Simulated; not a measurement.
**The (211) face of fcc Sr (16-atom slab): surface electronic structure**

Wanted: the bands by layer, the work function or ionisation potential, and valence spectra of the (211) face of fcc Sr (16-atom slab).

Program: an electronic-structure code. Level of theory: DFT, PBEsol, plane-wave PAW, default files, scalar-relativistic, in the first sound run; inputs show where later runs differ. Results are calculated unless marked as measured.

## (1) Set-up

Symmetry: Fm-3m, No. 225, cubic system. The conventional cell has a = 6.085 Å, b = 6.085 Å, c = 6.085 Å, α = 90.00°, β = 90.00°, γ = 90.00°. Sr has 12 Sr at 4.30 Å nearest.

## (2) The crystal that the slab is cut from

The crystal itself, as given and without relaxation, is the reference for what the surface changes.

input.yaml reads:

```yaml
crystal:
  lattice:
    - [0.0, 3.04235, 3.04235]
    - [3.04235, 0.0, 3.04235]
    - [3.04235, 3.04235, 0.0]
  atoms:
    - { symbol: Sr, position: [0.0, 0.0, 0.0] }
kpoints:
  mp_grid: { grid: [12, 12, 12] }
scf:
  occupations: { method: fermi_dirac, width: 0.05 }
  n_extra_bands: 12
hamiltonian:
  xc: pbesol
  pseudopotentials: { kind: paw }
output:
  forces: true
  stress: true
  dos:
    projected: true
    de: 0.05
    e_range: [-30, 12]
    nscf_kmesh: { grid: [16, 16, 16] }
```

Run with:

```console
$ dft run input.yaml --threads 4 --pin off --max-ram 14336MiB --backend cpu --events-out ev --progress --plain --runs-dir out
```

Numbers of over 12 decimals in the logs are rounded to 6 here.

What it wrote:

```text
scf.n_extra_bands = 12 over 5 filled bands (N_el = 10.0): the run solves 17 bands
Engine: dft, aarch64-unknown-linux-gnu
Pseudopotentials: kind: paw
Pseudopotential: Sr, paw, valence charge 10, recommended cutoff 420 eV (normal), Sr.paw
Functional definition: PBEsol
  exchange = pbesol_x
  correlation = pbesol_c
Crystal: 1 atoms, lattice volume = 56.319 Å³
Basis set: ecut = 420 eV, 1067 PW (Γ), exchange–correlation on 60×60×60 points (8 copies of the dense FFT grid, shifted against one another)
Bands: 17, of which v1, the nominal top of the filled ones, is band 5 counted from 1 (4 counted from 0)
Symmetry: 48 space group operations
Space group: Fm-3m (ITA 225), of the structure as read, at distance tolerance 3.8e-5 Å
k-points: 72 of 1728
Non-local potential: Sr, projectors of the file, l = 0: 3, l = 1: 2, l = 2: 2
PAW form: soft (Blöchl's): semilocal exchange-correlation on the pseudo side does not see the compensation charge
PAW frozen core: Sr, regenerated for the run's functional, and the local potential with it (the file was generated under x = pbe(κ = 0.804, μ = 0.219515), c = pbe(β = 0.066725))
PAW one-centre angular grid: Sr, 110 points (default); XC on 64 Gauss nodes
Initial density: superposition of atomic densities (neutral atoms: chi_scale 0, normalization atom), corrected by the library's trained network
Initial wavefunctions: pseudopotential atomic-orbital guess
Functional: x = pbesol(κ = 0.804, μ = 0.123457), c = pbesol(β = 0.046)
SCF iter   1: F=—  HF=-3492.204862 eV  |F-HF|=—  |Δ(HF+E_count)|=         —  Δρ=1.23e-3  dr2=6.91e-4  ethr=1.77e-3  ⟨swp⟩=7.2  Hψ=8829  notcnv=0  defer=157
preconditioner: auto → none  [metal: Δε(μ)=0.030 eV  Ē_g=8.138 eV  σ=0.050 eV  W_gap=0.15  n_scr=8 (ndim 8)  ℏωp=7.0 eV  f_vac=0.000  D(μ)=1.56/eV (n_scr^D=14)  sad-step TF]
SCF iter   2: F=—  HF=-3492.205437 eV  |F-HF|=—  |Δ(HF+E_count)|=   5.75e-4  Δρ=5.42e-4  dr2=1.78e-4  ethr=6.91e-6  ⟨swp⟩=2.5  Hψ=2186  notcnv=0  defer=218
SCF iter   3: F=—  HF=-3492.205448 eV  |F-HF|=—  |Δ(HF+E_count)|=   1.07e-5  Δρ=1.66e-4  dr2=2.45e-5  ethr=1.78e-6  ⟨swp⟩=1.0  Hψ=909  notcnv=0  defer=218
SCF iter   4: F=—  HF=-3492.205438 eV  |F-HF|=—  |Δ(HF+E_count)|=   9.70e-6  Δρ=4.40e-5  dr2=1.90e-6  ethr=2.45e-7  ⟨swp⟩=2.2  Hψ=1214  notcnv=0  defer=218
iter 5 did not close the SCF: its close was put off for the readings that it lacked (scf_convergence_deferred on its scf_iter line)
SCF iter   5: F=-3492.205437 eV  HF=-3492.205437 eV  |F-HF|=3.34e-8  |Δ(HF+E_count)|=   6.97e-7  Δρ=8.50e-6  dr2=4.93e-8  ethr=1.90e-8  ⟨swp⟩=2.6  Hψ=1291  notcnv=0  defer=218
SCF iter   6: F=-3492.205437 eV  HF=-3492.205437 eV  |F-HF|=2.46e-9  |Δ(HF+E_count)|=   2.01e-8  Δρ=2.21e-6  dr2=3.32e-9  ethr=4.93e-10  ⟨swp⟩=9.0  Hψ=7041  notcnv=0
SCF 1 converged in 6 iterations: F = -3492.205437 eV  dr2 = 3.32e-9
  greatest PAW one-centre occupation: 0.988 electrons in one spin orbital (limit 2), on the Sr atom at site 0 (counted from 0), in its partial waves of l = 0
NSCF: frozen V_eff on 145 k-points
SCF converged after 6 iterations
Free energy (F): -3492.205437 eV
Harris-Foulkes:  -3492.205437 eV  (|F-HF|=2.46e-9)
Internal energy: -3492.193209 eV  (E = F + TS)
E sigma→0 (E₀):  -3492.199323 eV
Entropy (-TS):   -0.012228 eV (-12.228 meV/atom)
Fermi energy:    4.816793 eV
--- Per-component energies (eV) ---
  E_band       = -138.674260
  E_kinetic    = 241.060909
  E_local      = -778.683680  (includes V_loc(G=0)·N_el)
  E_nonlocal   = 204.277655
  E_hartree    = 197.350388
  E_xc         = -169.251857
  E_vxc        = -158.302012  (∫ρ·V_xc dr)
  E_paw        = -2644.569520  (= ΣΔE_a)
  E_vpaw       = -41.726443  (= ΣTr[D̂ρ^β])
  E_aug_tail   = -0.000001  (compensation charges beyond the density's cutoff)
  E_ewald      = -542.511450
  E_core_change = 0.134347  (= ΣΔE_core)
  E_smearing   = -0.012228  (= −TS)
  E_closure    = 0.000000  (closes the sum)
  Σ components = -3492.205437   (vs F -3492.205437, Δ=0.00e0)
--- Forces (eV/Å), atoms counted from 1 ---
  atom   1  Sr    -0.00000000    -0.00000000     0.00000000
  max |Σ_I F_I| component: 2.88e-32 eV/Å
--- Stress (GPa, compression-positive) ---
       -0.874897      -0.000000      -0.000000
       -0.000000      -0.874897       0.000000
       -0.000000       0.000000      -0.874897
  P = ⅓ Tr σ = -0.8749 GPa (-8.749 kbar)
--- Band table (eV; the first three rows and the last of 72) ---
  k-point 0: bands = [... 1 lower, -13.6515, -13.6515, -13.6515, 1.2005, 7.1344, 7.1344, 7.1344, 8.5720, ... 8 higher]
  k-point 1: bands = [... 1 lower, -13.6640, -13.6532, -13.6532, 1.3100, 6.9623, 7.1858, 7.1858, 8.5026, ... 8 higher]
  k-point 2: bands = [... 1 lower, -13.6980, -13.6578, -13.6578, 1.6285, 6.5533, 7.2863, 7.2863, 8.4033, ... 8 higher]
  k-point 71: bands = [... 1 lower, -13.7710, -13.7710, -13.7199, 4.9096, 5.4362, 5.4362, 6.9851, 9.8940, ... 8 higher]
```

Wall time 1.7 s (4 threads of Arm Neoverse V2, shared host); peak memory 0.33 GiB; 6 s of CPU time.

Numbers from this step:

- free energy: -3492.2054 eV
- energy at zero smearing: -3492.1993 eV
- smearing term TS: 0.01223 eV
- Fermi energy: 4.817 eV
- symmetry operations: 48
- pressure: -0.8749 GPa
- zero of energy: Fermi level
- share of occupied states in no projected shell: 0.0524 of the occupied states in the window
- DOS at the Fermi level: 0.9976 states/eV/cell

Recipe: projected DOS times atomic cross section and asymmetry factor (unpolarised light, 54.7° from the beam), occupied states only, Fermi edge at 300 K, a Lorentzian width of 0.2 eV growing by 0.08 eV per eV of binding energy, and a resolution of 0.35 eV. Curves are cut 10 eV under the photon energy, above any shell that the free atom's threshold puts out of reach, or at the lower edge of the window: 11.2 eV at 21.2 eV, 20.1 eV at 100 eV, 20.1 eV at 250 eV, 20.1 eV at 1486.7 eV and 20.1 eV at 5414.7 eV. Matrix elements of the solid and inelastic losses aren't modelled, nor non-dipole terms, which matter above 3 keV.

How the area divides among the shells (%):

```csv
shell,21.2 eV,100 eV,250 eV,1486.7 eV,5414.7 eV
Sr 5s,4.3,5.0,2.6,2.3,4.4
Sr 4p,0.0,92.4,93.6,96.7,95.4
Sr 4d*,95.6,2.7,3.8,0.9,0.2
```

At the Fermi level the DOS is 1.00 states/eV a cell.

## (3) Relaxation

System of this step: Sr. The cell holds 16 atoms: 16 Sr. Cell: a = 4.303 Å, b = 13.606 Å, c = 31.631 Å, α = 90.0°, β = 90.0°, γ = 129.2°. It derives from Sr. How the cell was made: stoichiometric; both faces alike. Regions: L1, 1 atom (1 Sr); L2, 1 atom (1 Sr); L3, 1 atom (1 Sr); mid, 2 atoms (2 Sr); rest, 11 atoms (11 Sr). Vacuum lies along c.

Levels and vacuum steps follow bond lengths, so the atoms are relaxed first. 6 atoms are held to stand for the bulk.

input.yaml reads:

```yaml
crystal:
  lattice:
    - [4.3025326315, 0.0, 0.0]
    - [-8.605065263, 10.5390095488, 0.0]
    - [0.0, 0.0, 31.6305127974]
  atoms:
    - { symbol: Sr, position: [0.041666667, 0.020833333, 0.794502225] }
    - { symbol: Sr, position: [0.875, 0.6875, 0.755235262] }
    - { symbol: Sr, position: [0.708333333, 0.354166667, 0.715968298] }
    - { symbol: Sr, position: [0.541666667, 0.020833333, 0.676701335] }
    - { symbol: Sr, position: [0.375, 0.6875, 0.637434372] }
    - { symbol: Sr, position: [0.208333333, 0.354166667, 0.598167408] }
    - { symbol: Sr, position: [0.041666667, 0.020833333, 0.558900445] }
    - { symbol: Sr, position: [0.875, 0.6875, 0.519633482] }
    - { symbol: Sr, position: [0.708333333, 0.354166667, 0.480366518] }
    - { symbol: Sr, position: [0.541666667, 0.020833333, 0.441099555] }
    - { symbol: Sr, position: [0.375, 0.6875, 0.401832592] }
    - { symbol: Sr, position: [0.208333333, 0.354166667, 0.362565628] }
    - { symbol: Sr, position: [0.041666667, 0.020833333, 0.323298665] }
    - { symbol: Sr, position: [0.875, 0.6875, 0.284031702] }
    - { symbol: Sr, position: [0.708333333, 0.354166667, 0.244764738] }
    - { symbol: Sr, position: [0.541666667, 0.020833333, 0.205497775] }
kpoints:
  mp_grid: { grid: [10, 10, 1] }
scf:
  occupations: { method: fermi_dirac, width: 0.05 }
  n_extra_bands: 13
hamiltonian:
  xc: pbesol
  pseudopotentials: { kind: paw }
output:
  forces: true
  write_potential: true
  volumetric_format: []
relax:
  f_tol: 0.03
  max_steps: 45
  constraints: [{ sites: [5, 6, 7, 8, 9, 10] }]
```

What it wrote:

```text
[...]
Crystal: 16 atoms, lattice volume = 1434.268 Å³
Basis set: ecut = 420 eV, 27945 PW (Γ), exchange–correlation on 60×192×432 points (8 copies of the dense FFT grid, shifted against one another)
Bands: 93, of which v1, the nominal top of the filled ones, is band 80 counted from 1 (79 counted from 0)
Symmetry: 4 space group operations
[...]
k-points: 36 of 100
[...]
SCF iter   1: F=—  HF=-55873.059419 eV  |F-HF|=—  |Δ(HF+E_count)|=         —  Δρ=2.90e-3  dr2=9.79e0  ethr=1.77e-3  ⟨swp⟩=16.6  Hψ=19643  notcnv=0
[...]
SCF iter   6: F=-55872.846632 eV  HF=-55872.846636 eV  |F-HF|=3.78e-6  |Δ(HF+E_count)|=   7.69e-6  Δρ=1.45e-5  dr2=7.18e-6  ethr=1.41e-8  ⟨swp⟩=19.9  Hψ=43710  notcnv=0
SCF 1 converged in 6 iterations: F = -55872.846632 eV  dr2 = 7.18e-6
[...]
relax step   1: F+E_penalty+E_count = -55872.84663245 eV  Δ(F+E_penalty+E_count) = +0.000e0 eV  max|allowed force component| = 2.143e-1 eV/Å  Δτ_max = 0.0000 Å  (6 SCF iters, dr2 threshold 2.25e-5 eV, accepted)
[...]
iter 1 solved again at ethr=2.08e-4 eV; its pass at ethr=3.10e-3 eV (dr2=3.33e-1 eV) is discarded
[...]
SCF iter   6: F=-55872.919449 eV  HF=-55872.919449 eV  |F-HF|=2.46e-7  |Δ(HF+E_count)|=   1.66e-6  Δρ=4.63e-6  dr2=8.35e-7  ethr=1.79e-9  ⟨swp⟩=16.8  Hψ=38020  notcnv=0
SCF 2 converged in 6 iterations: F = -55872.919449 eV  dr2 = 8.35e-7
  Residual-converged pass: ⟨swp⟩=1.1  Hψ=3495  notcnv=0  max |occ|·‖R‖ = 7.1e-9 eV (tolerance 1.0e-8 eV)  dr2=8.35e-7  dr2_onsite=1.82e-8  max |Δocc| = 2.0e-10
relax step   2: F+E_penalty+E_count = -55872.91944857 eV  Δ(F+E_penalty+E_count) = -7.282e-2 eV  max|allowed force component| = 1.517e-1 eV/Å  Δτ_max = 0.1484 Å  (6 SCF iters, dr2 threshold 2.87e-6 eV, accepted)
SCF iter   1: F=—  HF=-55872.981503 eV  |F-HF|=—  |Δ(HF+E_count)|=         —  Δρ=1.34e-3  dr2=3.00e-1  ethr=2.49e-3  ⟨swp⟩=6.1  Hψ=8339  notcnv=0
[...]
SCF iter   7: F=-55872.967675 eV  HF=-55872.967676 eV  |F-HF|=2.33e-7  |Δ(HF+E_count)|=   1.75e-8  Δρ=3.51e-6  dr2=4.07e-7  ethr=8.99e-10  ⟨swp⟩=15.7  Hψ=34315  notcnv=0
SCF 3 converged in 7 iterations: F = -55872.967675 eV  dr2 = 4.07e-7
[...]
relax step   3: F+E_penalty+E_count = -55872.96767527 eV  Δ(F+E_penalty+E_count) = -4.823e-2 eV  max|allowed force component| = 5.268e-2 eV/Å  Δτ_max = 0.1945 Å  (7 SCF iters, dr2 threshold 1.44e-6 eV, accepted)
SCF iter   1: F=—  HF=-55872.980602 eV  |F-HF|=—  |Δ(HF+E_count)|=         —  Δρ=9.11e-4  dr2=4.23e-1  ethr=9.26e-4  ⟨swp⟩=5.9  Hψ=7891  notcnv=0
[...]
SCF iter   8: F=-55872.973926 eV  HF=-55872.973926 eV  |F-HF|=9.60e-10  |Δ(HF+E_count)|=   3.71e-9  Δρ=4.25e-7  dr2=6.45e-9  ethr=6.25e-11  ⟨swp⟩=13.9  Hψ=29845  notcnv=0
SCF 4 converged in 8 iterations: F = -55872.973926 eV  dr2 = 6.45e-9
relax step   4: F+E_penalty+E_count = -55872.97392604 eV  Δ(F+E_penalty+E_count) = -6.251e-3 eV  max|allowed force component| = 2.158e-2 eV/Å  Δτ_max = 0.0951 Å  (8 SCF iters, accepted)
NSCF: frozen V_eff on 36 k-points
the band table was solved once a step of the walk had ended and its energy, with any forces and stress, was formed, with the checks that follow a solve (16898 applications of the Hamiltonian). They found nothing against the state; the energy, forces and stress were not computed again (output.eigenvalues in the input reference)
WARN: The output density's exchange-correlation potential varies sharply where the density is thin. Do not read a vacuum level from v_tot or v_xc, or from such a field of the output density. On a cell that repeats whose density bears no net charge and no dipole along the vacuum's axis use v_es (v_loc + v_h of the components); under efield.dipole_correction with no amplitude use v_es + v_field, which holds any externa [...]
SCF converged after 8 iterations
Free energy (F): -55872.973926 eV
[...]
Internal energy: -55872.800829 eV  (E = F + TS)
E sigma→0 (E₀):  -55872.887378 eV
Entropy (-TS):   -0.173097 eV (-10.819 meV/atom)
Fermi energy:    2.168922 eV
[...]
--- Forces (eV/Å), atoms counted from 1 ---
  atom   1  Sr     0.00000000    -0.00843302    -0.00197341
  atom   2  Sr     0.00000000    -0.00338537    -0.00350999
  atom   3  Sr     0.00000000    -0.00632027     0.01112466
  atom   4  Sr     0.00000000    -0.00135039     0.02157888
  atom   5  Sr     0.00000000    -0.00014839     0.00863521
  atom   6  Sr     0.00000000    -0.00297474    -0.14774670
  atom   7  Sr     0.00000000     0.02059914    -0.10902826
  atom   8  Sr     0.00000000    -0.00385324    -0.06281635
  atom   9  Sr     0.00000000     0.00385324     0.06281635
  atom  10  Sr     0.00000000    -0.02059914     0.10902826
  atom  11  Sr     0.00000000     0.00297474     0.14774670
  atom  12  Sr     0.00000000     0.00014839    -0.00863521
  atom  13  Sr     0.00000000     0.00135039    -0.02157888
  atom  14  Sr     0.00000000     0.00632027    -0.01112466
  atom  15  Sr     0.00000000     0.00338537     0.00350999
  atom  16  Sr     0.00000000     0.00843302     0.00197341
  max |Σ_I F_I| component: 6.94e-18 eV/Å
--- Band table (eV; the first three rows and the last of 36) ---
  k-point 0: bands = [... 76 lower, 1.2100, 1.2882, 1.4333, 1.4855, 2.2868, 2.3056, 2.4806, 2.4934, ... 9 higher]
  k-point 1: bands = [... 76 lower, 1.1533, 1.3323, 1.4470, 1.5773, 2.2850, 2.3056, 2.4721, 2.4924, ... 9 higher]
  k-point 2: bands = [... 76 lower, 1.2526, 1.3125, 1.5814, 1.7214, 2.2768, 2.3051, 2.4396, 2.4658, ... 9 higher]
  k-point 35: bands = [... 76 lower, 1.9257, 1.9257, 2.1860, 2.1860, 2.2911, 2.2911, 2.4381, 2.4381, ... 9 higher]
--- Relaxed structure (4 steps of the walk, 4 accepted, 0 SCFs on fresh bases) ---
  F+E_penalty+E_count = -55872.97392604 eV   max|allowed force component| = 2.158e-2 eV/Å
  atoms:
    - { symbol: Sr, position: [0.035591, 0.017796, 0.780759] }
    - { symbol: Sr, position: [0.878537, 0.689268, 0.745312] }
    - { symbol: Sr, position: [0.701238, 0.350619, 0.709665] }
    - { symbol: Sr, position: [0.537094, 0.018547, 0.671072] }
    - { symbol: Sr, position: [0.370316, 0.685158, 0.633911] }
    - { symbol: Sr, position: [0.208333, 0.354167, 0.598167408] }
    - { symbol: Sr, position: [0.041667, 0.020833, 0.558900] }
    - { symbol: Sr, position: [0.875000, 0.687500, 0.519633482] }
    - { symbol: Sr, position: [0.708333, 0.354167, 0.480366518] }
    - { symbol: Sr, position: [0.541667, 0.020833, 0.441099555] }
    - { symbol: Sr, position: [0.375000, 0.687500, 0.401833] }
    - { symbol: Sr, position: [0.213017, 0.356509, 0.366089] }
    - { symbol: Sr, position: [0.046240, 0.023120, 0.328928] }
    - { symbol: Sr, position: [0.882095, 0.691048, 0.290335] }
    - { symbol: Sr, position: [0.704797, 0.352398, 0.254688] }
    - { symbol: Sr, position: [0.547742, 0.023871, 0.219241] }
```

Elapsed: 4.7 min, on 4 threads; peak memory 4.8 GiB; 18 min of CPU time.

Step by step:

```csv
step,energy less that of the first step (eV),largest force component (eV/Å)
1,0.0000,0.2143
2,-0.0728,0.1517
3,-0.1210,0.0527
4,-0.1273,0.0216
```

The run keeps the 4 symmetry operations that it works with, so distortions that break them were not tested.

The atoms that moved most (Å):

```csv
atom,dx,dy,dz,length
Sr16,0.000,0.032,0.435,0.436
Sr1,0.000,-0.032,-0.435,0.436
Sr15,0.000,-0.019,0.314,0.314
Sr2,0.000,0.019,-0.314,0.314
Sr3,0.000,-0.037,-0.199,0.203
Sr14,0.000,0.037,0.199,0.203
Sr13,0.000,0.024,0.178,0.180
Sr4,0.000,-0.024,-0.178,0.180
```

Numbers from this step:

- free energy: -55872.9739 eV
- energy at zero smearing: -55872.8874 eV
- smearing term TS: 0.1731 eV
- Fermi energy: 2.169 eV
- symmetry operations: 4
- work function, upper face: 2.521 eV
- work function, lower face: 2.521 eV

The relaxation ends 8.0 meV an atom lower, with a largest force component of 0.022 eV/Å on the free atoms.

(Part 1 of 4 ends here.)

[Logs are printed without paths, hosts, clocks, repeated set-up lines and the standing remarks that a program may print on its own settings, such as how far it seeks lower states.]

[Hosts, paths, dates, database ids (printed as entryN), source tags and the programs' standing remarks are cut or masked in the printed files.]

[Maps of the electrostatic potential energy from the program leave out the sawtooth potential of an applied field or a dipole correction, so their vacuum need not be flat; work functions include it.]
